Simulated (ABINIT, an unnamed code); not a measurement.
# KF (Carobbiite): G0W0 with ABINIT, start to end, part 2 of 3

Aim: the G0W0 gap of KF (Carobbiite) on LDA, step by step.

ABINIT 10.8.3.22 (patched build); LDA and many-body steps on it, plane waves. Known limits of the many-body steps: not at the basis limit; coarse k mesh.

So far. Step 2 (Ground state): The gap is direct, at Γ.

## 3. Bands along the symmetry lines

Level of this step: DFT, LDA, plane waves, norm-conserving pseudopotentials (ABINIT).

Levels along a band path, at the cheap level, show where the edges lie and whether the meshes to come will hold them.

File run.abi:

```
acell 3*1.0 Angstrom
rprim 
  0.000000000000 2.671850000000 2.671850000000
  2.671850000000 0.000000000000 2.671850000000
  2.671850000000 2.671850000000 0.000000000000
ntypat 2
znucl 19 9
natom 2
typat 1 2
xred 
  0.000000000000 0.000000000000 0.000000000000
  0.500000000000 0.500000000000 0.500000000000
pp_dirpath "pseudos"
pseudos "K.upf, F.upf"
ecut 36
iscf -2
irdden 1
kptopt 0
nkpt 50
kpt 
  0.00000000 0.00000000 0.00000000
  0.06250000 0.00000000 0.06250000
  0.12500000 0.00000000 0.12500000
  0.18750000 0.00000000 0.18750000
  0.25000000 0.00000000 0.25000000
  0.31250000 0.00000000 0.31250000
  0.37500000 0.00000000 0.37500000
  0.43750000 0.00000000 0.43750000
  0.50000000 0.00000000 0.50000000
  0.51562500 0.03125000 0.51562500
  0.53125000 0.06250000 0.53125000
  0.54687500 0.09375000 0.54687500
  0.56250000 0.12500000 0.56250000
  0.57812500 0.15625000 0.57812500
  0.59375000 0.18750000 0.59375000
  0.60937500 0.21875000 0.60937500
  0.62500000 0.25000000 0.62500000
  0.37500000 0.37500000 0.75000000
  0.32812500 0.32812500 0.65625000
  0.28125000 0.28125000 0.56250000
  0.23437500 0.23437500 0.46875000
  0.18750000 0.18750000 0.37500000
  0.14062500 0.14062500 0.28125000
  0.09375000 0.09375000 0.18750000
  0.04687500 0.04687500 0.09375000
  0.00000000 0.00000000 0.00000000
  0.06250000 0.06250000 0.06250000
  0.12500000 0.12500000 0.12500000
  0.18750000 0.18750000 0.18750000
  0.25000000 0.25000000 0.25000000
  0.31250000 0.31250000 0.31250000
  0.37500000 0.37500000 0.37500000
  0.43750000 0.43750000 0.43750000
  0.50000000 0.50000000 0.50000000
  0.50000000 0.46875000 0.53125000
  0.50000000 0.43750000 0.56250000
  0.50000000 0.40625000 0.59375000
  0.50000000 0.37500000 0.62500000
  0.50000000 0.34375000 0.65625000
  0.50000000 0.31250000 0.68750000
  0.50000000 0.28125000 0.71875000
  0.50000000 0.25000000 0.75000000
  0.50000000 0.21875000 0.71875000
  0.50000000 0.18750000 0.68750000
  0.50000000 0.15625000 0.65625000
  0.50000000 0.12500000 0.62500000
  0.50000000 0.09375000 0.59375000
  0.50000000 0.06250000 0.56250000
  0.50000000 0.03125000 0.53125000
  0.50000000 0.00000000 0.50000000
istwfk *1
nband 15
nbdbuf 2
tolwfr 1e-08
nstep 40
prtwf 0
prtvol 0
indata_prefix "in"
outdata_prefix "out"
tmpdata_prefix "tmp"
```

On the command line:

```console
abinit run.abi > log
```

Numbers of over 12 decimals in the logs are rounded to 6 here.

The program printed:

```text
.Version 10.8.3.22 of ABINIT. v10.8.2 released Aug 2026.

 Symmetries : space group Fm -3 m (#225); Bravais cF (face-center cubic)
[... echo of the input left out ...]
== DATASET  1 ==================================================================
-   mpi_nproc: 1, omp_nthreads: -1 (-1 if OMP is not activated)

--- !DatasetInfo
iteration_state: {dtset: 1, }
dimensions: {natom: 2, nkpt: 50, mband: 15, nsppol: 1, nspinor: 1, nspden: 1, mpw: 2693, }
cutoff_energies: {ecut:  36.0, pawecutdg:  -1.0, }
electrons: {nelect:   1.60000000E+01, charge:   0.00000000E+00, occopt:   1.00000000E+00, tsmear:   1.00000000E-02, }

 Real(R)+Recip(G) space primitive vectors, cartesian coordinates (Bohr,Bohr^-1):
 R(1)=  0.0000000  5.0490647  5.0490647  G(1)= -0.0990282  0.0990282  0.0990282
 R(2)=  5.0490647  0.0000000  5.0490647  G(2)=  0.0990282 -0.0990282  0.0990282
 R(3)=  5.0490647  5.0490647  0.0000000  G(3)=  0.0990282  0.0990282 -0.0990282
 Unit cell volume ucvol=  2.5743217E+02 bohr^3
 Angles (23,13,12)=  6.00000000E+01  6.00000000E+01  6.00000000E+01 degrees

 getcut: wavevector=  0.0000  0.0000  0.0000  ngfft=  40  40  40
         ecut(hartree)=     36.000   => boxcut(ratio)=   2.07404

--- Pseudopotential description ------------------------------------------------
- K Generated using ONCVPSP code by D. R. Hamann
- 19.00000   9.00000  180309                  znucl, zion, pspdat
12 -1012 2 -1 2170                            pspcod,pspxc,lmax,lloc,mmax
     nproj     2     2     2
  pspatm : epsatm=    8.21740868
         --- l  ekb(1:nproj) -->
             0   10.940065    0.829722
             1    4.437415    0.568178
             2   -3.386874   -1.066382
 pspatm: atomic psp has been read  and splines computed

- F Generated using ONCVPSP code by D. R. Hamann
-  9.00000   7.00000  201202                  znucl, zion, pspdat
12 -1012 2 -1 824                             pspcod,pspxc,lmax,lloc,mmax
     nproj     2     2     1
  pspatm : epsatm=    4.94580260
         --- l  ekb(1:nproj) -->
[...]
2   -2.364936
 pspatm: atomic psp has been read  and splines computed

--------------------------------------------------------------------------------

================================================================================
 prteigrs : about to open file out_EIG
 Non-SCF case, kpt    1 (  0.00000  0.00000  0.00000), residuals and eigenvalues=
  3.13E-09  1.22E-09  4.87E-09  5.10E-09  9.98E-09  5.20E-09  7.49E-09  3.12E-09
  2.75E-09  5.02E-09  9.36E-09  3.32E-09  6.39E-09  8.62E-09  5.42E-09
 -9.5408E-01 -6.7957E-01 -3.4519E-01 -3.4519E-01 -3.4519E-01 -1.1226E-02
 -1.1226E-02 -1.1226E-02  2.0271E-01  3.7626E-01  3.7626E-01  3.7626E-01
[...]
Non-SCF case, kpt    2 (  0.06250  0.00000  0.06250), residuals and eigenvalues=
  5.02E-09  2.05E-09  1.45E-09  4.87E-09  9.04E-09  5.76E-09  4.50E-09  7.52E-09
[...]
4.23E-09  2.80E-09  4.28E-09  7.26E-09  7.54E-09  6.79E-09  2.89E-09  5.18E-09
  1.21E-09  7.12E-09  1.96E-09  7.26E-09  8.13E-09  3.33E-09  5.89E-09
[...]
Non-SCF case, kpt   49 (  0.50000  0.03125  0.53125), residuals and eigenvalues=
[...]
Non-SCF case, kpt   50 (  0.50000  0.00000  0.50000), residuals and eigenvalues=
[...]
-9.4945E-01 -6.8026E-01 -3.6746E-01 -3.5357E-01 -3.5357E-01 -1.8911E-02
 -1.3197E-02 -1.3197E-02  2.8062E-01  3.6158E-01  4.0778E-01  4.8537E-01
[...]
--- !ResultsGS
iteration_state: {dtset: 1, }
comment   : Summary of ground state results
lattice_vectors:
- [  0.0000000,   5.0490647,   5.0490647, ]
- [  5.0490647,   0.0000000,   5.0490647, ]
- [  5.0490647,   5.0490647,   0.0000000, ]
lattice_lengths: [   7.14046,    7.14046,    7.14046, ]
lattice_angles: [ 60.000,  60.000,  60.000, ] # degrees, (23, 13, 12)
lattice_volume:   2.5743217E+02
convergence: {deltae:  0.000E+00, res2:  0.000E+00, residm:  9.976E-09, diffor:  0.000E+00, }
etotal    :  -5.46143363E+01
entropy   :   0.00000000E+00
fermie    :  -1.12255201E-02
cartesian_stress_tensor: null
pressure_GPa: null
xred      :
- [  0.0000E+00,   0.0000E+00,   0.0000E+00,  K]
- [  5.0000E-01,   5.0000E-01,   5.0000E-01,  F]
cartesian_forces: null
force_length_stats: {min: null, max: null, mean: null, }

 Integrated electronic density in atomic spheres:
 ------------------------------------------------
 Atom  Sphere_radius  Integrated_density
[...]
================================================================================

 ----iterations are completed or convergence reached----

 Mean square residual over all n,k,spin=   53.570E-10; max=  99.758E-10
 reduced coordinates (array xred) for    2 atoms
       0.000000000000      0.000000000000      0.000000000000
       0.500000000000      0.500000000000      0.500000000000

 cartesian coordinates (angstrom) at end:
    1      0.000000     0.000000     0.000000
    2      2.671850     2.671850     2.671850
 length scales=  1.889726125908  1.889726125908  1.889726125908 bohr
              =  1.000000000000  1.000000000000  1.000000000000 angstroms
 prteigrs : about to open file out_EIG
 Eigenvalues (hartree) for nkpt=  50  k points:
 kpt#   1, nband= 15, wtk=  1.00000, kpt=  0.0000  0.0000  0.0000 (reduced coord)
[...]
kpt#   2, nband= 15, wtk=  1.00000, kpt=  0.0625  0.0000  0.0625 (reduced coord)
[...]
kpt#   3, nband= 15, wtk=  1.00000, kpt=  0.1250  0.0000  0.1250 (reduced coord)
[...]
kpt#  49, nband= 15, wtk=  1.00000, kpt=  0.5000  0.0313  0.5313 (reduced coord)
  -0.94945   -0.68030   -0.36733   -0.35370   -0.35338   -0.01889   -0.01373   -0.01331
   0.28166    0.36269    0.40593    0.48537    0.50908    0.51071    0.55910
 kpt#  50, nband= 15, wtk=  1.00000, kpt=  0.5000  0.0000  0.5000 (reduced coord)
  -0.94945   -0.68026   -0.36746   -0.35357   -0.35357   -0.01891   -0.01320   -0.01320
   0.28062    0.36158    0.40778    0.48537    0.50907    0.50907    0.56150

== END DATASET(S) ==============================================================
================================================================================

 -outvars: echo values of variables after computation  --------
            nband          15
             nkpt          50
          spgroup         225
 [... the other variables as echoed above ...]

 Calculation completed.
```

This step gave:

```
gap                        : 5.822 eV
k of the valence top       : 0, 0, 0
k of the conduction bottom : 0, 0, 0
least direct gap           : 5.822 eV
```

The gap is 5.822 eV, as in the run before at this level.

Electronic bands along the path, in eV, zero at the top of the highest filled band; v1 is the highest filled band, c1 the lowest empty one:

| point | v4 | v3 | v2 | v1 | c1 | c2 | c3 | c4 |
| --- | --- | --- | --- | --- | --- | --- | --- | --- |
| Γ | -9.09 | 0.00 | 0.00 | 0.00 | 5.82 | 10.54 | 10.54 | 10.54 |
| halfway | -9.20 | -0.51 | -0.05 | -0.05 | 7.65 | 8.94 | 12.02 | 12.02 |
| X | -9.32 | -0.21 | -0.05 | -0.05 | 7.94 | 10.14 | 11.40 | 13.51 |
| halfway | -9.30 | -0.21 | -0.14 | -0.10 | 8.16 | 10.38 | 11.06 | 13.51 |
| U | -9.25 | -0.35 | -0.20 | -0.19 | 8.69 | 10.43 | 10.93 | 13.48 |
| jump to K | -9.25 | -0.35 | -0.20 | -0.19 | 8.69 | 10.43 | 10.93 | 13.48 |
| halfway | -9.09 | -0.57 | -0.29 | -0.09 | 7.89 | 9.60 | 11.53 | 11.61 |
| Γ | -9.09 | 0.00 | 0.00 | 0.00 | 5.82 | 10.54 | 10.54 | 10.54 |
| halfway | -9.11 | -0.46 | -0.18 | -0.18 | 7.35 | 9.87 | 11.29 | 11.29 |
| L | -9.13 | -0.84 | -0.36 | -0.36 | 8.80 | 10.24 | 11.96 | 11.96 |
| halfway | -9.16 | -0.60 | -0.29 | -0.26 | 9.13 | 9.80 | 11.55 | 12.61 |
| W | -9.18 | -0.42 | -0.16 | -0.16 | 9.47 | 9.47 | 11.08 | 13.22 |
| halfway | -9.25 | -0.24 | -0.20 | -0.09 | 8.38 | 10.57 | 10.73 | 13.46 |
| X | -9.32 | -0.21 | -0.05 | -0.05 | 7.94 | 10.14 | 11.40 | 13.51 |

The electronic bands as a text plot (rows in eV, shown from -8.0 to 11.8 only):

```
   11.4 |    +     +++++   ++++++++        +++++     +++++++   ++
   10.6 |++++         +++++        ++++++++      +++        +++++
    9.8 |  +++     +++     ++++++++++      ++++++   +++++++++
    8.9 |     ++  +      +++++++                ++++++++   ++
    8.1 |       +++++++++       +            +++             ++++
    7.3 |    +++                 ++         +
    6.5 |  ++                      ++    +++
    5.6 |++                          ++++
    4.8 |
    4.0 |
    3.1 |
    2.3 |
    1.5 |
    0.7 |
   -0.2 |********************************************************
   -1.0 |                   *****            **********
   -1.8 |
   -2.6 |
   -3.5 |
   -4.3 |
   -5.1 |
   -5.9 |
   -6.8 |
   -7.6 |
         Γ           X  U|K            Γ         L        W     X
```

## 4. Empty states on the mesh, 4×4×4 mesh, 38 bands

The sums over transitions need many empty states on a uniform mesh; this step solves for them.

File run.abi:

```
acell 3*1.0 Angstrom
rprim 
  0.000000000000 2.671850000000 2.671850000000
  2.671850000000 0.000000000000 2.671850000000
  2.671850000000 2.671850000000 0.000000000000
ntypat 2
znucl 19 9
natom 2
typat 1 2
xred 
  0.000000000000 0.000000000000 0.000000000000
  0.500000000000 0.500000000000 0.500000000000
pp_dirpath "pseudos"
pseudos "K.upf, F.upf"
ecut 36
ngkpt 4 4 4
nshiftk 1
shiftk 0 0 0
kptopt 1
chksymbreak 0
iscf -2
irdden 1
istwfk *1
nband 38
nbdbuf 4
tolwfr 1e-09
nstep 60
prtvol 0
indata_prefix "in"
outdata_prefix "out"
tmpdata_prefix "tmp"
```

On the command line:

```console
abinit run.abi > log
```

The program printed:

```text
.Version 10.8.3.22 of ABINIT. v10.8.2 released Aug 2026.

 Symmetries : space group Fm -3 m (#225); Bravais cF (face-center cubic)
[... echo of the input left out ...]
== DATASET  1 ==================================================================
-   mpi_nproc: 1, omp_nthreads: -1 (-1 if OMP is not activated)

--- !DatasetInfo
iteration_state: {dtset: 1, }
dimensions: {natom: 2, nkpt: 8, mband: 38, nsppol: 1, nspinor: 1, nspden: 1, mpw: 2685, }
cutoff_energies: {ecut:  36.0, pawecutdg:  -1.0, }
electrons: {nelect:   1.60000000E+01, charge:   0.00000000E+00, occopt:   1.00000000E+00, tsmear:   1.00000000E-02, }

 Real(R)+Recip(G) space primitive vectors, cartesian coordinates (Bohr,Bohr^-1):
 R(1)=  0.0000000  5.0490647  5.0490647  G(1)= -0.0990282  0.0990282  0.0990282
 R(2)=  5.0490647  0.0000000  5.0490647  G(2)=  0.0990282 -0.0990282  0.0990282
 R(3)=  5.0490647  5.0490647  0.0000000  G(3)=  0.0990282  0.0990282 -0.0990282
 Unit cell volume ucvol=  2.5743217E+02 bohr^3
 Angles (23,13,12)=  6.00000000E+01  6.00000000E+01  6.00000000E+01 degrees

 getcut: wavevector=  0.0000  0.0000  0.0000  ngfft=  40  40  40
         ecut(hartree)=     36.000   => boxcut(ratio)=   2.07404

--- Pseudopotential description ------------------------------------------------
- K Generated using ONCVPSP code by D. R. Hamann
- 19.00000   9.00000  180309                  znucl, zion, pspdat
12 -1012 2 -1 2170                            pspcod,pspxc,lmax,lloc,mmax
     nproj     2     2     2
  pspatm : epsatm=    8.21740868
         --- l  ekb(1:nproj) -->
             0   10.940065    0.829722
             1    4.437415    0.568178
             2   -3.386874   -1.066382
 pspatm: atomic psp has been read  and splines computed

- F Generated using ONCVPSP code by D. R. Hamann
-  9.00000   7.00000  201202                  znucl, zion, pspdat
12 -1012 2 -1 824                             pspcod,pspxc,lmax,lloc,mmax
     nproj     2     2     1
  pspatm : epsatm=    4.94580260
         --- l  ekb(1:nproj) -->
[...]
2   -2.364936
 pspatm: atomic psp has been read  and splines computed

--------------------------------------------------------------------------------

================================================================================
 prteigrs : about to open file out_EIG
 Non-SCF case, kpt    1 (  0.00000  0.00000  0.00000), residuals and eigenvalues=
  6.13E-10  3.18E-10  1.74E-10  2.64E-10  5.60E-10  1.14E-10  2.07E-10  5.12E-10
  9.45E-11  1.75E-10  3.51E-10  7.33E-10  1.09E-10  7.49E-11  8.12E-11  1.07E-10
  2.70E-10  6.41E-10  1.65E-10  2.24E-10  6.50E-10  7.76E-11  5.55E-10  8.10E-10
[...]
4.53E-10  7.64E-10  7.03E-10  2.70E-10  8.65E-05  2.52E-03
 -9.5408E-01 -6.7957E-01 -3.4519E-01 -3.4519E-01 -3.4519E-01 -1.1226E-02
 -1.1226E-02 -1.1226E-02  2.0271E-01  3.7626E-01  3.7626E-01  3.7626E-01
[...]
1.4589E+00  1.5046E+00  1.5046E+00  1.5965E+00  1.5965E+00  1.5965E+00
  1.8740E+00  1.8834E+00
 prteigrs : prtvol=0 or 1, do not print more k-points.

--- !ResultsGS
iteration_state: {dtset: 1, }
comment   : Summary of ground state results
lattice_vectors:
- [  0.0000000,   5.0490647,   5.0490647, ]
- [  5.0490647,   0.0000000,   5.0490647, ]
- [  5.0490647,   5.0490647,   0.0000000, ]
lattice_lengths: [   7.14046,    7.14046,    7.14046, ]
lattice_angles: [ 60.000,  60.000,  60.000, ] # degrees, (23, 13, 12)
lattice_volume:   2.5743217E+02
convergence: {deltae:  0.000E+00, res2:  0.000E+00, residm:  9.961E-10, diffor:  0.000E+00, }
etotal    :  -5.46143363E+01
entropy   :   0.00000000E+00
fermie    :  -1.12255201E-02
cartesian_stress_tensor: null
pressure_GPa: null
xred      :
- [  0.0000E+00,   0.0000E+00,   0.0000E+00,  K]
- [  5.0000E-01,   5.0000E-01,   5.0000E-01,  F]
cartesian_forces: null
force_length_stats: {min: null, max: null, mean: null, }

 Integrated electronic density in atomic spheres:
 ------------------------------------------------
 Atom  Sphere_radius  Integrated_density
[...]
================================================================================

 ----iterations are completed or convergence reached----

 Mean square residual over all n,k,spin=   42.916E-11; max=  99.614E-11
 reduced coordinates (array xred) for    2 atoms
       0.000000000000      0.000000000000      0.000000000000
       0.500000000000      0.500000000000      0.500000000000

 cartesian coordinates (angstrom) at end:
    1      0.000000     0.000000     0.000000
    2      2.671850     2.671850     2.671850
 length scales=  1.889726125908  1.889726125908  1.889726125908 bohr
              =  1.000000000000  1.000000000000  1.000000000000 angstroms
 prteigrs : about to open file out_EIG
 Eigenvalues (hartree) for nkpt=   8  k points:
 kpt#   1, nband= 38, wtk=  0.01563, kpt=  0.0000  0.0000  0.0000 (reduced coord)
[...]
0.86982    0.86982    0.87595    0.87595    0.87595    0.95985    0.95985    0.95985
   1.03271    1.03271    1.17830    1.38092    1.38092    1.38092    1.45888    1.50464
   1.50464    1.59650    1.59650    1.59650    1.87396    1.88344
 prteigrs : prtvol=0 or 1, do not print more k-points.

== END DATASET(S) ==============================================================
================================================================================

 -outvars: echo values of variables after computation  --------
            nband          38
             nkpt           8
          spgroup         225
 [... the other variables as echoed above ...]

 Calculation completed.
```

This step gave:

| Property | Result |
| --- | --- |
| gap | 5.822 eV |
| k of the valence top | 0, 0, 0 |
| k of the conduction bottom | 0, 0, 0 |
| least direct gap | 5.822 eV |
| k points computed | 8 |
| lowest point of the top converged band, above the valence top | 39.65 eV |

On this mesh the gap is 5.822 eV.

## 5. Screening, 4×4×4 mesh, 34 bands, screening to 98 eV

The RPA dielectric matrix is built and inverted for each q.

This step: RPA screening on LDA, plane waves, norm-conserving pseudopotentials.

run.abi: that of step 4 with these lines changed.

```diff
@@ -20,10 +20,11 @@
 chksymbreak 0
-iscf -2
-irdden 1
 istwfk *1
-nband 38
-nbdbuf 4
-tolwfr 1e-09
-nstep 60
-prtvol 0
+occopt 1
+irdwfk 1
+optdriver 3
+nband 34
+ecuteps 3.6
+inclvkb 2
+awtr 1
+symchi 1
 indata_prefix "in"
```

On the command line:

```console
abinit run.abi > log
```

The program printed:

```text
.Version 10.8.3.22 of ABINIT. v10.8.2 released Aug 2026.

 Symmetries : space group Fm -3 m (#225); Bravais cF (face-center cubic)
[... echo of the input left out ...]
== DATASET  1 ==================================================================
-   mpi_nproc: 1, omp_nthreads: -1 (-1 if OMP is not activated)

--- !DatasetInfo
iteration_state: {dtset: 1, }
dimensions: {natom: 2, nkpt: 8, mband: 34, nsppol: 1, nspinor: 1, nspden: 1, mpw: 2685, }
cutoff_energies: {ecut:  36.0, pawecutdg:  -1.0, }
electrons: {nelect:   1.60000000E+01, charge:   0.00000000E+00, occopt:   1.00000000E+00, tsmear:   1.00000000E-02, }

 SCREENING: Calculation of the susceptibility and dielectric matrices

 Based on a program developped by R.W. Godby, V. Olevano, G. Onida, and L. Reining.
 Incorporated in ABINIT by V. Olevano, G.-M. Rignanese, and M. Torrent.
.Using double precision arithmetic ; gwpc =  8

[... cell and pseudopotentials left out ...]
--------------------------------------------------------------------------------

 ==== K-mesh for the wavefunctions ====
 Number of points in the irreducible wedge :     8
[... list of points left out ...]
 Together with 48 symmetry operations and time-reversal symmetry
 yields    64 points in the full Brillouin Zone.

 ==== Q-mesh for the screening function ====
 Number of points in the irreducible wedge :     8
[... list of points left out ...]
 Together with 48 symmetry operations and time-reversal symmetry
 yields    64 points in the full Brillouin Zone.

 setmesh: FFT mesh size selected  =    25x   25x   25
          total number of points  =        15625

 vcoul_init : cutoff-mode = AUXILIARY_FUNCTION
 q-points for optical limit:   1
     1)      0.000010    0.000020    0.000030

- screening: taking advantage of time-reversal symmetry
- Maximum band index for partially occupied states nbvw = 8
- Remaining bands to be divided among processors   nbcw = 26
- Number of bands treated by each node ~26

 Number of electrons calculated from density =   16.0000; Expected =   16.0000
 average of density, n =  0.062152
 r_s =    1.5661
 omega_plasma =   24.0483 [eV]

 calculating chi0 at frequencies [eV] :
  1    0.000000E+00    0.000000E+00
  2    0.000000E+00    2.404829E+01

--------------------------------------------------------------------------------
  q-point number  1        q = ( 0.000000, 0.000000, 0.000000) [r.l.u.]
--------------------------------------------------------------------------------
[... chi0 elements left out ...]
 For q-point:  0.000010 0.000020 0.000030
  dielectric constant =   1.9484
  dielectric constant without local fields =   2.1416

  Average fulfillment of the sum rule on Im[epsilon] for q-point    1 :     37.04  [%]
[... wings left out ...]
  q-point number  2        q = ( 0.250000, 0.000000, 0.000000) [r.l.u.]
--------------------------------------------------------------------------------
[... chi0 elements left out ...]
  Average fulfillment of the sum rule on Im[epsilon] for q-point    2 :     54.23  [%]

 [... 6 further q-points ...]
```

Numbers from this step:

- ε∞ with local fields, on this mesh, along the program's q direction: 1.948
- the same without local fields: 2.142
- plasma frequency: 24.05 eV
- plane waves in the screening matrix: 65

Local fields lower ε∞ by 9 %. On a Γ-centred mesh this coarse the value itself is usually too large, while a short band sum pulls it down.

[end of part 2 of 3]

[Paths, hosts, dates, memory and timing lines, banners, echoed tables and standing remarks are left out of the program output.]

[Logs are printed without paths, hosts, clocks, repeated set-up lines and the standing remarks that a program may print on its own settings, such as how far it seeks lower states.]

[Runs of the session that timed out or met a known fault of the program may be left out.]

[Hosts, paths, dates, database ids (printed as entryN), source tags and the programs' standing remarks are cut or masked in the printed files.]

[G0W0 gaps are taken among the corrected bands and points alone; a level outside them can change the order at an edge.]

[Where the unnamed code stands beside ABINIT at settings called matched, ABINIT's density can come from a denser mesh and the files from another edition; pairs whose starting gaps differed by over 0.03 eV were left out, so agreement reads better than it is.]
